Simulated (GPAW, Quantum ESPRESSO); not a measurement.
Consider RbHO (Cmc2_1).

```xyz
6
Lattice="2.0589 -5.3940 0.0000 2.0589 5.3940 0.0000 0.0000 0.0000 4.2027" Properties=species:S:1:pos:R:3 pbc="T T T"
Rb    2.0589    1.4910    3.1985
Rb    2.0589   -1.4910    1.0972
O     2.0589    4.3346    3.0996
O     2.0589   -4.3346    0.9983
H     2.0589    5.0461    3.7689
H     2.0589   -5.0461    1.6676
```

Absorber: atom 3, with 1 H at 0.98 Å, 3 Rb at 2.85 to 2.90 Å, 2 Rb at 3.04 Å and 2 Rb at 3.28 Å (8-fold, site symmetry m). Method: Quantum ESPRESSO XSpectra, LDA, full core hole (charged cell), 12-atom cell with 5.8 Å between holes, 4×4×4 k points, dipole transitions, Lorentzian half width 0.3 eV up to 4 eV, rising linearly to 2.5 eV at 25 eV (counted from xe0, 1.4 eV below the zero used here).

**Question.** Predict the near-edge structure at the O K edge.

Main maxima up to 24 eV above the zero (height): 2.6 eV (2.34), 5.4 eV (1.82) and 21.7 eV (0.80). A K edge sees empty p states on the absorber. The total-energy difference plus the lowest empty eigenvalue puts the zero at 534.67 eV. One term is added: -8.83 eV, since the hole is spin-paired here and a spin-polarised one costs that much less in the free atom (computed apart). The photon energy is then 525.84 eV. The functional and the charged cell's background leave an error in such absolute values: in the free atom LDA prices this hole 4.1 eV below PBE (computed apart), and PBE is itself good to a few eV.

The O K spectrum (energy from the lowest empty level; intensity scaled to a mean of 1 over the first 20 eV; the points at xe0, where the cut of filled states can leave a spike, are interpolated; polarised curves are means over the symmetry-equivalent atoms):

| E (eV) | isotropic | ε ∥ x | ε ∥ y | ε ∥ z |
| --- | --- | --- | --- | --- |
| -2.0 | 0.04 | 0.03 | 0.05 | 0.04 |
| -1.5 | 0.05 | 0.03 | 0.06 | 0.05 |
| -1.0 | 0.06 | 0.04 | 0.07 | 0.07 |
| -0.5 | 0.08 | 0.05 | 0.10 | 0.09 |
| 0.0 | 0.12 | 0.08 | 0.15 | 0.14 |
| 0.5 | 0.22 | 0.13 | 0.27 | 0.26 |
| 1.0 | 0.40 | 0.23 | 0.48 | 0.48 |
| 1.5 | 0.70 | 0.35 | 0.91 | 0.85 |
| 2.0 | 1.31 | 0.73 | 1.75 | 1.46 |
| 2.5 | 2.26 | 1.57 | 3.12 | 2.09 |
| 3.0 | 2.02 | 1.48 | 2.59 | 1.99 |
| 3.5 | 1.79 | 1.43 | 1.82 | 2.10 |
| 4.0 | 1.71 | 1.46 | 1.53 | 2.15 |
| 4.5 | 1.64 | 1.51 | 1.49 | 1.92 |
| 5.0 | 1.76 | 1.55 | 1.68 | 2.05 |
| 5.5 | 1.81 | 1.37 | 1.95 | 2.11 |
| 6.0 | 1.66 | 1.09 | 1.88 | 2.00 |
| 6.5 | 1.45 | 0.88 | 1.63 | 1.85 |
| 7.0 | 1.30 | 0.78 | 1.46 | 1.66 |
| 7.5 | 1.20 | 0.77 | 1.37 | 1.46 |
| 8.0 | 1.12 | 0.79 | 1.32 | 1.25 |
| 8.5 | 1.03 | 0.75 | 1.27 | 1.06 |
| 9.0 | 0.93 | 0.69 | 1.20 | 0.91 |
| 9.5 | 0.83 | 0.62 | 1.08 | 0.78 |
| 10.0 | 0.75 | 0.60 | 0.96 | 0.71 |
| 10.5 | 0.71 | 0.61 | 0.87 | 0.66 |
| 11.0 | 0.70 | 0.63 | 0.82 | 0.64 |
| 11.5 | 0.69 | 0.64 | 0.79 | 0.63 |
| 12.0 | 0.69 | 0.65 | 0.78 | 0.64 |
| 12.5 | 0.70 | 0.65 | 0.77 | 0.66 |
| 13.0 | 0.70 | 0.66 | 0.76 | 0.67 |
| 13.5 | 0.70 | 0.69 | 0.72 | 0.68 |
| 14.0 | 0.70 | 0.73 | 0.68 | 0.69 |
| 14.5 | 0.71 | 0.79 | 0.65 | 0.70 |
| 15.0 | 0.73 | 0.85 | 0.64 | 0.70 |
| 15.5 | 0.74 | 0.89 | 0.65 | 0.69 |
| 16.0 | 0.74 | 0.89 | 0.66 | 0.67 |
| 16.5 | 0.74 | 0.87 | 0.67 | 0.66 |
| 17.0 | 0.73 | 0.85 | 0.68 | 0.66 |
| 17.5 | 0.73 | 0.82 | 0.69 | 0.66 |
| 18.0 | 0.73 | 0.80 | 0.71 | 0.68 |
| 18.5 | 0.74 | 0.78 | 0.74 | 0.70 |
| 19.0 | 0.75 | 0.77 | 0.76 | 0.72 |
| 19.5 | 0.76 | 0.75 | 0.78 | 0.75 |
| 20.0 | 0.77 | 0.74 | 0.80 | 0.79 |
| 20.5 | 0.78 | 0.72 | 0.81 | 0.82 |
| 21.0 | 0.79 | 0.71 | 0.82 | 0.85 |
| 21.5 | 0.80 | 0.71 | 0.82 | 0.87 |
| 22.0 | 0.80 | 0.70 | 0.81 | 0.87 |
| 22.5 | 0.79 | 0.70 | 0.81 | 0.88 |
| 23.0 | 0.79 | 0.69 | 0.80 | 0.87 |
| 23.5 | 0.78 | 0.68 | 0.79 | 0.86 |
| 24.0 | 0.77 | 0.68 | 0.78 | 0.85 |
| 24.5 | 0.76 | 0.67 | 0.78 | 0.83 |
| 25.0 | 0.75 | 0.67 | 0.78 | 0.82 |
| 25.5 | 0.75 | 0.67 | 0.77 | 0.80 |
| 26.0 | 0.74 | 0.67 | 0.77 | 0.78 |
| 26.5 | 0.74 | 0.68 | 0.77 | 0.76 |
| 27.0 | 0.73 | 0.68 | 0.77 | 0.75 |
| 27.5 | 0.72 | 0.67 | 0.76 | 0.73 |
| 28.0 | 0.71 | 0.67 | 0.75 | 0.71 |
| 28.5 | 0.70 | 0.66 | 0.73 | 0.69 |
| 29.0 | 0.68 | 0.66 | 0.72 | 0.67 |
| 29.5 | 0.67 | 0.65 | 0.71 | 0.66 |
| 30.0 | 0.66 | 0.64 | 0.69 | 0.64 |
| 30.5 | 0.64 | 0.63 | 0.68 | 0.63 |
| 31.0 | 0.63 | 0.62 | 0.66 | 0.61 |
| 31.5 | 0.62 | 0.62 | 0.65 | 0.60 |
| 32.0 | 0.61 | 0.61 | 0.63 | 0.59 |

The holes are only 5.8 Å apart, so the shape is probably not converged with cell size; no larger cell was run here. Lifetime broadening is put in by hand, and intensities beyond about 20 eV depend on it and on the partial waves; weight that the partial waves miss at high energy is lost. The structure is a computed Materials Project entry and may be a hypothetical form.

Wall times of the underlying runs (LDA, RbHO, cutoff 50 Ry), on shared hosts:

| program | run | atoms | k-mesh | core hole | hardware | wall time |
| --- | --- | --- | --- | --- | --- | --- |
| Quantum ESPRESSO's pw.x | SCF | 6 | 7×7×6 | – | 4 MPI ranks of Arm Neoverse V2 | 44 s |
| Quantum ESPRESSO's pw.x | SCF | 12 | 4×3×3 | FCH | 4 MPI ranks of Arm Neoverse V2 | 44 s |
| Quantum ESPRESSO's xspectra.x | a stored spectrum broadened anew | 12 | 4×4×4 | FCH | 1 thread of Arm Neoverse V2 | 3.4 s |

Each time is that of one step. Some steps read the files of earlier runs, which need not all be listed here.

[Banner, clock and machine lines of the logs are left out without a mark of their own.]

[Logs are printed without paths, hosts, clocks, repeated set-up lines and the standing remarks that a program may print on its own settings, such as how far it seeks lower states.]

[Hosts, paths, dates, database ids (printed as entryN), source tags and the programs' standing remarks are cut or masked in the printed files.]

[Lists of maxima count a maximum above −3 eV only where it reaches 4 % of the highest in the window and stands out from its surroundings by 2 % of it (1.5 % where it reaches 55 %); shoulders and weaker maxima are passed over, and of the rest the first, up to two pre-edge ones and the few strongest are named.]

[This study's Quantum ESPRESSO runs used version 7.5.]
